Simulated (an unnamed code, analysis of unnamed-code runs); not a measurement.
## The vacancy V_O in Al2O3 (R-3c) at charge 0

How does the lattice of Al2O3 (R-3c) respond to V_O at charge 0, and which states lie at the filling edge? The model is a cell of 80 host atoms with 1 O taken out.

Main program and level: unnamed code; plane-wave PAW DFT, PBE; relaxation and single points of a defect supercell.

## (1) The structure

The cell holds 79 atoms: 32 Al and 47 O. Cell: a = 10.361 Å, b = 10.361 Å, c = 10.361 Å, α = 55.3°, β = 55.3°, γ = 55.3°. It derives from Al2O3 (space group R-3c). Nearest the centre at fractional (0.625, 0.278, 0.472): Al2 at 1.87 Å, Al41 at 1.87 Å, Al52 at 1.99 Å, Al53 at 1.99 Å, O79 at 2.55 Å, O16 at 2.55 Å, O18 at 2.65 Å, O57 at 2.65 Å.

As a file:

```xyz
79
Lattice="4.8079 2.7758 8.7484 -4.8079 2.7758 8.7484 0.0000 -5.5517 8.7484" Properties=species:S:1:pos:R:3 pbc="T T T"
Al    0.0000    0.0000    8.5020
Al    0.0000    0.0000   11.1819
Al    0.0000    0.0000    1.9407
Al    0.0000    0.0000    4.6206
O     0.9320   -1.3879    5.4678
O     1.6680    0.1132    7.6549
O    -1.6680   -0.1132    5.4678
O     0.7360    1.5011    5.4678
O    -0.7360   -1.5011    7.6549
O    -0.9320    1.3879    7.6549
Al    0.0000   -2.7758   12.8762
Al    0.0000   -2.7758   15.5562
Al    0.0000   -2.7758    6.3149
Al    0.0000   -2.7758    8.9948
O     0.9320   -4.1637    9.8420
O     1.6680   -2.6626   12.0291
O    -1.6680   -2.8890    9.8420
O     0.7360   -1.2747    9.8420
O    -0.7360   -4.2769   12.0291
O    -0.9320   -1.3879   12.0291
Al   -2.4039    1.3879   12.8762
Al   -2.4039    1.3879   15.5562
Al   -2.4039    1.3879    6.3149
Al   -2.4039    1.3879    8.9948
O    -1.4719    0.0000    9.8420
O    -0.7360    1.5011   12.0291
O    -4.0719    1.2747    9.8420
O    -1.6680    2.8890    9.8420
O    -3.1399   -0.1132   12.0291
O    -3.3360    2.7758   12.0291
Al   -2.4039   -1.3879   17.2504
Al   -2.4039   -1.3879   19.9304
Al   -2.4039   -1.3879   10.6891
Al   -2.4039   -1.3879   13.3691
O    -1.4719   -2.7758   14.2162
O    -0.7360   -1.2747   16.4033
O    -4.0719   -1.5011   14.2162
O    -1.6680    0.1132   14.2162
O    -3.1399   -2.8890   16.4033
O    -3.3360    0.0000   16.4033
Al    2.4039    1.3879   12.8762
Al    2.4039    1.3879   15.5562
Al    2.4039    1.3879    6.3149
Al    2.4039    1.3879    8.9948
O     3.3360    0.0000    9.8420
O     4.0719    1.5011   12.0291
O     0.7360    1.2747    9.8420
O     3.1399    2.8890    9.8420
O     1.4719    2.7758   12.0291
Al    2.4039   -1.3879   17.2504
Al    2.4039   -1.3879   19.9304
Al    2.4039   -1.3879   10.6891
Al    2.4039   -1.3879   13.3691
O     3.3360   -2.7758   14.2162
O     4.0719   -1.2747   16.4033
O     0.7360   -1.5011   14.2162
O     3.1399    0.1132   14.2162
O     1.6680   -2.8890   16.4033
O     1.4719    0.0000   16.4033
Al    0.0000    2.7758   17.2504
Al    0.0000    2.7758   19.9304
Al    0.0000    2.7758   10.6891
Al    0.0000    2.7758   13.3691
O     0.9320    1.3879   14.2162
O     1.6680    2.8890   16.4033
O    -1.6680    2.6626   14.2162
O     0.7360    4.2769   14.2162
O    -0.7360    1.2747   16.4033
O    -0.9320    4.1637   16.4033
Al    0.0000    0.0000   21.6246
Al    0.0000    0.0000   24.3046
Al    0.0000    0.0000   15.0633
Al    0.0000    0.0000   17.7433
O     0.9320   -1.3879   18.5904
O     1.6680    0.1132   20.7775
O    -1.6680   -0.1132   18.5904
O     0.7360    1.5011   18.5904
O    -0.7360   -1.5011   20.7775
O    -0.9320    1.3879   20.7775
```

Known beforehand: the electronic dielectric constant, (3.29, 3.29, 3.26), and the static one, (9.66, 9.66, 11.75), from a response run on this crystal (DFPT, PBEsol) at that run's own cell.

The cell's shortest repeat is 9.6 Å.

## (2) Relaxation, PBE

Each atom starts 0.05 Å or so off its site in a random direction: a symmetric start keeps its symmetry, and would miss off-centre moves and Jahn–Teller distortions. Forces are taken at the zone centre alone.

Input file q0.relax_smeared/input.yaml:

```yaml
crystal:
  lattice:
    - [2.40394176, 1.38791642, 4.3742071]
    - [-2.40394176, 1.38791642, 4.3742071]
    - [0.0, -2.77583285, 4.3742071]
  atoms:
    - { symbol: Al, position: [0.64788771, 0.64788771, 0.64788771] }
    - { symbol: Al, position: [0.85211229, 0.85211229, 0.85211229] }
    - { symbol: Al, position: [0.14788771, 0.14788771, 0.14788771] }
    - { symbol: Al, position: [0.35211229, 0.35211229, 0.35211229] }
    - { symbol: O, position: [0.44385086, 0.05614914, 0.75] }
    - { symbol: O, position: [0.94385086, 0.25, 0.55614914] }
    - { symbol: O, position: [0.05614914, 0.75, 0.44385086] }
    - { symbol: O, position: [0.75, 0.44385086, 0.05614914] }
    - { symbol: O, position: [0.25, 0.55614914, 0.94385086] }
    - { symbol: O, position: [0.55614914, 0.94385086, 0.25] }
  supercell: [2, 2, 2]
  defects: [{ vacancy: 48 }]
basis:
  ecutwfc: 420
  xc_grid: 2
hamiltonian:
  xc: pbe
  pseudopotentials: { kind: paw, paw: { folder: soft_1 } }
kpoints:
  mp_grid: { grid: [1, 1, 1] }
scf:
  occupations: { method: fermi_dirac, width: 0.01 }
  max_iter: 60
output:
  forces: true
  charged_corrections: { epsilon: [3.29, 3.29, 3.26], static_epsilon: [9.66, 9.66, 11.75] }
relax:
  f_tol: 0.01
  max_steps: 80
  random_displacement: { amplitude: 0.05, seed: 6125 }
checkpoint:
  write: "../q0.relax_smeared.run"
  compress: false
  write_wavefunctions: true
  write_every: 100000
```

Run with:

```bash
dft run input.yaml --threads 4 --pin off --max-ram 11304MiB --backend cpu --events-out ev --progress --plain --runs-dir out
```

Numbers of over 12 decimals in the logs are rounded to 6 here.

The program printed:

```text
[... repeated set-up lines and file paths are left out, and long positions are rounded to six places ...]
Engine: dft, aarch64-unknown-linux-gnu
Pseudopotentials: kind: paw
Pseudopotential: Al, paw, valence charge 3, recommended cutoff 420 eV (normal), soft_1/Al.paw
Pseudopotential: O, paw, valence charge 6, recommended cutoff 420 eV (normal), soft_1/O.paw
Functional definition: PBE
  parameter kappa = 0.804
  parameter beta = 0.066725
  exchange = pbe_x(kappa = kappa, mu = beta*pi^2/3)
  correlation = pbe_c(beta = beta)
Crystal: 79 atoms, lattice volume = 700.532 Å³
Basis set: ecut = 420 eV, 13721 PW (Γ), exchange–correlation on 144×144×144 points (8 copies of the dense FFT grid, shifted against one another)
Bands: 268, of which v1, the nominal top of the filled ones, is band 189 counted from 1 (188 counted from 0)
Symmetry: 1 space group operations
k-points: 1
Non-local potential: Al, projectors of the file, l = 0: 2, l = 1: 2, l = 2: 1
Non-local potential: O, projectors of the file, l = 0: 2, l = 1: 2, l = 2: 1
PAW form: soft (Blöchl's): semilocal exchange-correlation on the pseudo side does not see the compensation charge
PAW one-centre angular grid: Al, 110 points (default); XC on 64 Gauss nodes
PAW one-centre angular grid: O, 110 points (default); XC on 64 Gauss nodes
Initial density: superposition of atomic densities (chi_scale 0.1, normalization cell, long waves kept (reshape's long-wave potential 0.18 eV rms))
Initial wavefunctions: pseudopotential atomic-orbital guess
Functional: x = pbe(κ = 0.804, μ = 0.219515), c = pbe(β = 0.066725)
SCF iter   1: F=—  HF=-44011.192818 eV  |F-HF|=—  |Δ(HF+E_count)|=         —  Δρ=1.26e-1  dr2=1.05e2  ethr=3.10e-3  ⟨swp⟩=6.0  Hψ=1135  notcnv=0  defer=46
preconditioner: auto → Resta (q_TF=auto, 2.462 Å⁻¹)  ε∞=3.3  [insulator: Δε(μ)=3.824 eV  Ē_g=17.948 eV  σ=0.010 eV  W_gap=1.00  n_scr=174 (ndim 8)  ℏωp=27.3 eV  f_vac=0.000  D(μ)=0.00/eV (n_scr^D=0)  ε∞_Penn≈3.3]
SCF iter   2: F=—  HF=-43984.402495 eV  |F-HF|=—  |Δ(HF+E_count)|=    2.68e1  Δρ=4.23e-2  dr2=6.33e0  ethr=3.10e-3  ⟨swp⟩=3.0  Hψ=506  notcnv=0  defer=75
SCF iter   3: F=—  HF=-43983.632788 eV  |F-HF|=—  |Δ(HF+E_count)|=   7.70e-1  Δρ=2.16e-2  dr2=1.93e0  ethr=1.67e-3  ⟨swp⟩=2.0  Hψ=313  notcnv=0  defer=75
SCF iter   4: F=—  HF=-43983.589701 eV  |F-HF|=—  |Δ(HF+E_count)|=   4.31e-2  Δρ=2.03e-3  dr2=1.77e-2  ethr=5.11e-4  ⟨swp⟩=4.0  Hψ=387  notcnv=0  defer=75
SCF iter   5: F=—  HF=-43983.598740 eV  |F-HF|=—  |Δ(HF+E_count)|=   9.04e-3  Δρ=1.16e-3  dr2=6.48e-3  ethr=4.69e-6  ⟨swp⟩=2.0  Hψ=491  notcnv=0  defer=75
SCF iter   6: F=—  HF=-43983.599370 eV  |F-HF|=—  |Δ(HF+E_count)|=   6.30e-4  Δρ=1.78e-4  dr2=2.41e-4  ethr=1.72e-6  ⟨swp⟩=2.0  Hψ=359  notcnv=0  defer=75
SCF iter   7: F=—  HF=-43983.600172 eV  |F-HF|=—  |Δ(HF+E_count)|=   8.02e-4  Δρ=9.70e-5  dr2=5.21e-5  ethr=6.39e-8  ⟨swp⟩=2.0  Hψ=382  notcnv=0  defer=75
SCF iter   8: F=—  HF=-43983.600180 eV  |F-HF|=—  |Δ(HF+E_count)|=   7.52e-6  Δρ=4.14e-5  dr2=8.62e-6  ethr=1.38e-8  ⟨swp⟩=2.0  Hψ=382  notcnv=0  defer=75
SCF iter   9: F=-43983.600180 eV  HF=-43983.600180 eV  |F-HF|=3.18e-8  |Δ(HF+E_count)|=   2.37e-7  Δρ=7.07e-6  dr2=2.84e-7  ethr=6.61e-10  ⟨swp⟩=4.0  Hψ=756  notcnv=0
SCF 1 converged in 9 iterations: F = -43983.600180 eV  dr2 = 2.84e-7
  greatest PAW one-centre occupation: 0.859 electrons in one spin orbital (limit 2), on the O atom at site 78 (counted from 0), in its partial waves of l = 0
relax step   1: F+E_penalty+E_count = -43983.60017965 eV  Δ(F+E_penalty+E_count) = +0.000e0 eV  max|allowed force component| = 1.460e0 eV/Å  Δτ_max = 0.0000 Å  (9 SCF iters, dr2 threshold 2.50e-6 eV, accepted)
[... the SCF cycles and remarks between the steps are left out from here to the last step ...]
relax step   2: F+E_penalty+E_count = -43984.63917580 eV  Δ(F+E_penalty+E_count) = -1.039e0 eV  max|allowed force component| = 9.775e-1 eV/Å  Δτ_max = 0.0468 Å  (5 SCF iters, dr2 threshold 1.00e-4 eV, accepted)
relax step   3: F+E_penalty+E_count = -43985.30560681 eV  Δ(F+E_penalty+E_count) = -6.664e-1 eV  max|allowed force component| = 1.218e-1 eV/Å  Δτ_max = 0.0639 Å  (5 SCF iters, dr2 threshold 5.97e-5 eV, accepted)
relax step   4: F+E_penalty+E_count = -43985.31260854 eV  Δ(F+E_penalty+E_count) = -7.002e-3 eV  max|allowed force component| = 4.519e-2 eV/Å  Δτ_max = 0.0195 Å  (5 SCF iters, dr2 threshold 9.27e-7 eV, accepted)
relax step   5: F+E_penalty+E_count = -43985.31200710 eV  Δ(F+E_penalty+E_count) = +6.014e-4 eV  max|allowed force component| = 7.989e-2 eV/Å  Δτ_max = 0.0187 Å  (6 SCF iters, dr2 threshold 1.28e-7 eV, rejected (line search))
SCF iter   1: F=—  HF=-43985.312831 eV  |F-HF|=—  |Δ(HF+E_count)|=         —  Δρ=1.95e-4  dr2=4.52e-4  ethr=7.72e-7  ⟨swp⟩=6.0  Hψ=750  notcnv=0  defer=63
SCF iter   2: F=—  HF=-43985.312747 eV  |F-HF|=—  |Δ(HF+E_count)|=   8.39e-5  Δρ=1.05e-4  dr2=1.11e-4  ethr=1.19e-7  ⟨swp⟩=1.0  Hψ=309  notcnv=0  defer=63
SCF iter   3: F=—  HF=-43985.312717 eV  |F-HF|=—  |Δ(HF+E_count)|=   3.04e-5  Δρ=4.38e-5  dr2=1.27e-5  ethr=2.93e-8  ⟨swp⟩=2.0  Hψ=335  notcnv=0  defer=63
SCF iter   4: F=—  HF=-43985.313217 eV  |F-HF|=—  |Δ(HF+E_count)|=   5.00e-4  Δρ=1.37e-5  dr2=1.16e-6  ethr=3.36e-9  ⟨swp⟩=2.0  Hψ=372  notcnv=0  defer=63
SCF iter   5: F=-43985.313217 eV  HF=-43985.313217 eV  |F-HF|=1.14e-8  |Δ(HF+E_count)|=   7.28e-8  Δρ=2.76e-6  dr2=4.64e-8  ethr=2.65e-11  ⟨swp⟩=3.0  Hψ=836  notcnv=0
SCF 6 converged in 5 iterations: F = -43985.313217 eV  dr2 = 4.64e-8
relax step   6: F+E_penalty+E_count = -43985.31321658 eV  Δ(F+E_penalty+E_count) = -6.080e-4 eV  max|allowed force component| = 4.334e-3 eV/Å  Δτ_max = 0.0093 Å  (5 SCF iters, accepted)
NSCF: frozen V_eff on 1 k-points
the band table was solved once a step of the walk had ended and its energy, with any forces and stress, was formed, with the checks that follow a solve (1219 applications of the Hamiltonian). They found nothing against the state; [...]
SCF converged after 5 iterations
Free energy (F): -43985.313217 eV
Harris-Foulkes:  -43985.313217 eV  (|F-HF|=1.14e-8)
Internal energy: -43985.313217 eV  (E = F + TS)
E sigma→0 (E₀):  -43985.313217 eV
Fermi energy:    11.418253 eV
--- Per-component energies (eV) ---
  E_band       = 377.156911
  E_kinetic    = 8914.583638
  E_local      = -15965.253357  (includes V_loc(G=0)·N_el)
  E_nonlocal   = 2748.566064
  E_hartree    = 6098.578845
  E_xc         = -4652.012321
  E_vxc        = -5338.649908  (∫ρ·V_xc dr)
  E_paw        = -22692.849019  (= ΣΔE_a)
  E_vpaw       = -2179.286708  (= ΣTr[D̂ρ^β])
  E_aug_tail   = 0.037144  (compensation charges beyond the density's cutoff)
  E_ewald      = -18436.964211
  E_smearing   = -0.000000  (= −TS)
  E_closure    = 0.000000  (closes the sum)
  Σ components = -43985.313217   (vs F -43985.313217, Δ=0.00e0)
--- Forces (eV/Å), atoms counted from 1 ---
  atom   1  Al    -0.00087958     0.00083739     0.00015135
  atom   2  Al     0.00046796     0.00028373    -0.00045345
  [... 13 atoms left out ...]
  atom  16  O      0.00150758     0.00433441    -0.00089342
  [... 1 atom left out ...]
  atom  18  O      0.00144056    -0.00105597     0.00227085
  [... 22 atoms left out ...]
  atom  41  Al    -0.00035678    -0.00189939    -0.00019067
  [... 10 atoms left out ...]
  atom  52  Al     0.00015053     0.00021455    -0.00092000
  atom  53  Al    -0.00002694     0.00103071     0.00062111
  [... 2 atoms left out ...]
  atom  56  O      0.00072891    -0.00013835    -0.00131166
  atom  57  O      0.00091148    -0.00126359    -0.00068891
  [... 6 atoms left out ...]
  atom  64  O      0.00112828    -0.00025225    -0.00066156
  [... 14 atoms left out ...]
  atom  79  O     -0.00387481    -0.00022704     0.00054616
  max |Σ_I F_I| component: 2.04e-6 eV/Å
--- Band table (eV) ---
  k-point 0: bands = ["-11.7328", "-10.8140", "-10.7903", "-10.6829", [... 260 left out ...] "19.9929", "20.0662", "20.0779", "20.0973"]
--- Relaxed structure (6 steps of the walk, 5 accepted, 0 SCFs on fresh bases) ---
  F+E_penalty+E_count = -43985.31321658 eV   max|allowed force component| = 4.334e-3 eV/Å
  atoms:
    - { symbol: Al, position: [0.324493, 0.325294, 0.324513] }
    - { symbol: Al, position: [0.436730, 0.420471, 0.427465] }
    [... 13 atoms left out ...]
    - { symbol: O, position: [0.473416, 0.126542, 0.776030] }
    [... 1 atom left out ...]
    - { symbol: O, position: [0.376692, 0.221265, 0.527922] }
    [... 22 atoms left out ...]
    - { symbol: Al, position: [0.814224, 0.322991, 0.329939] }
    [... 10 atoms left out ...]
    - { symbol: Al, position: [0.573846, 0.072304, 0.575288] }
    - { symbol: Al, position: [0.677068, 0.175147, 0.678147] }
    [... 2 atoms left out ...]
    - { symbol: O, position: [0.529082, 0.375012, 0.720549] }
    - { symbol: O, position: [0.874214, 0.222517, 0.529168] }
    [... 6 atoms left out ...]
    - { symbol: O, position: [0.720711, 0.529173, 0.375701] }
    [... 14 atoms left out ...]
    - { symbol: O, position: [0.777501, 0.974423, 0.623886] }
```

The job ended after 21 s (4 threads of Arm Neoverse V2, shared host; peak memory 0.94 GiB).

Step by step:

```tsv
step	energy less that of the first step (eV)	largest force component (eV/Å)
1	0.0000	1.4604
2	-1.0390	0.9775
3	-1.7054	0.1218
4	-1.7124	0.0452
5	-1.7118	0.0799
6	-1.7130	0.0043
```

Relaxation step 5 was tried and not accepted.

The atoms that moved most (Å, from the sites as typed, ahead of the random displacement, the mean shift of all atoms taken out):

```tsv
atom	dx	dy	dz	length
Al2	0.078	0.005	0.049	0.092
Al41	-0.043	-0.064	-0.049	0.091
Al33	0.016	0.016	-0.003	0.023
Al4	-0.022	-0.006	0.003	0.023
Al53	0.009	-0.013	0.011	0.019
Al52	0.007	-0.014	-0.011	0.019
O79	-0.015	0.010	-0.001	0.018
O16	-0.001	0.018	0.001	0.018
```

The largest force component ends at 0.0043 eV/Å, within the tolerance of 0.01 eV/Å. The energy fell by 1.71 eV, counted from the randomly displaced start.

The atoms nearest to the centre after the run:

```tsv
atom	distance (Å)
Al2	1.779
Al41	1.789
Al52	2.003
Al53	2.014
O16	2.530
O79	2.531
O18	2.634
O57	2.648
```

(Continued in part 2 of 2.)

[Logs are printed without paths, hosts, clocks, repeated set-up lines and the standing remarks that a program may print on its own settings, such as how far it seeks lower states.]

[Hosts, paths, dates, database ids (printed as entryN), source tags and the programs' standing remarks are cut or masked in the printed files.]

[A defect's name tells the site on which it was built; relaxed atoms can leave that site.]

[For some hosts the program warned that the k-mesh of the response run may be too coarse for force constants and the static dielectric constant; such warnings are not shown here.]
